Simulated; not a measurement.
Planning a run of the program on Te2Pd (layers cut from the bulk crystal). The input:

```yaml
crystal:
  lattice:
    - [4.027975376, 0.0, 0.0]
    - [-2.013987688, 3.4883290014, 0.0]
    - [0.0, 0.0, 38.7]
  atoms:
    - { symbol: Te, position: [0.6666666667, 0.3333333333, 0.3996467349] }
    - { symbol: Pd, position: [0.0, 0.0, 0.4354312866] }
    - { symbol: Te, position: [0.3333333333, 0.6666666667, 0.4702079469] }
    - { symbol: Te, position: [0.6666666667, 0.3333333333, 0.5297920531] }
    - { symbol: Pd, position: [0.0, 0.0, 0.5645687134] }
    - { symbol: Te, position: [0.3333333333, 0.6666666667, 0.6003532651] }
  periodic: [true, true, false]
kpoints:
  mp_grid: { grid: [3, 3, 1] }
hamiltonian:
  xc: hse06
scf:
  occupations: { method: fermi_dirac, width: 0.03 }
  n_extra_bands: 6
output:
  eigenvalues: true
```

```sh
dft run input.yaml --threads 4 --pin off --max-ram 17510MiB --backend cpu --events-out ev --progress --plain --runs-dir out
```

Question: How long will it take on 4 threads of Arm Neoverse V1, shared host, and how much memory?

It took 50 s; on shared hardware allow 25 s to 1.7 min. Peak host memory was 4.3 GiB. The sizes that set the cost: 10665 plane waves a state, 3 irreducible k points and 26 SCF cycles.

Exact exchange couples every pair of k points and filled bands, so it costs far more than a semilocal run.

[Paths, hosts, dates, memory and timing lines, banners, echoed tables and standing remarks are left out of the program output.]

[Logs are printed without paths, hosts, clocks, repeated set-up lines and the standing remarks that a program may print on its own settings, such as how far it seeks lower states.]

[Runs of the session that timed out or met a known fault of the program may be left out.]

[Cells called generated may have been cut or substituted from an entry of the Crystallography Open Database or the Materials Project.]

[Hosts, paths, dates, database ids (printed as entryN), source tags and the programs' standing remarks are cut or masked in the printed files.]
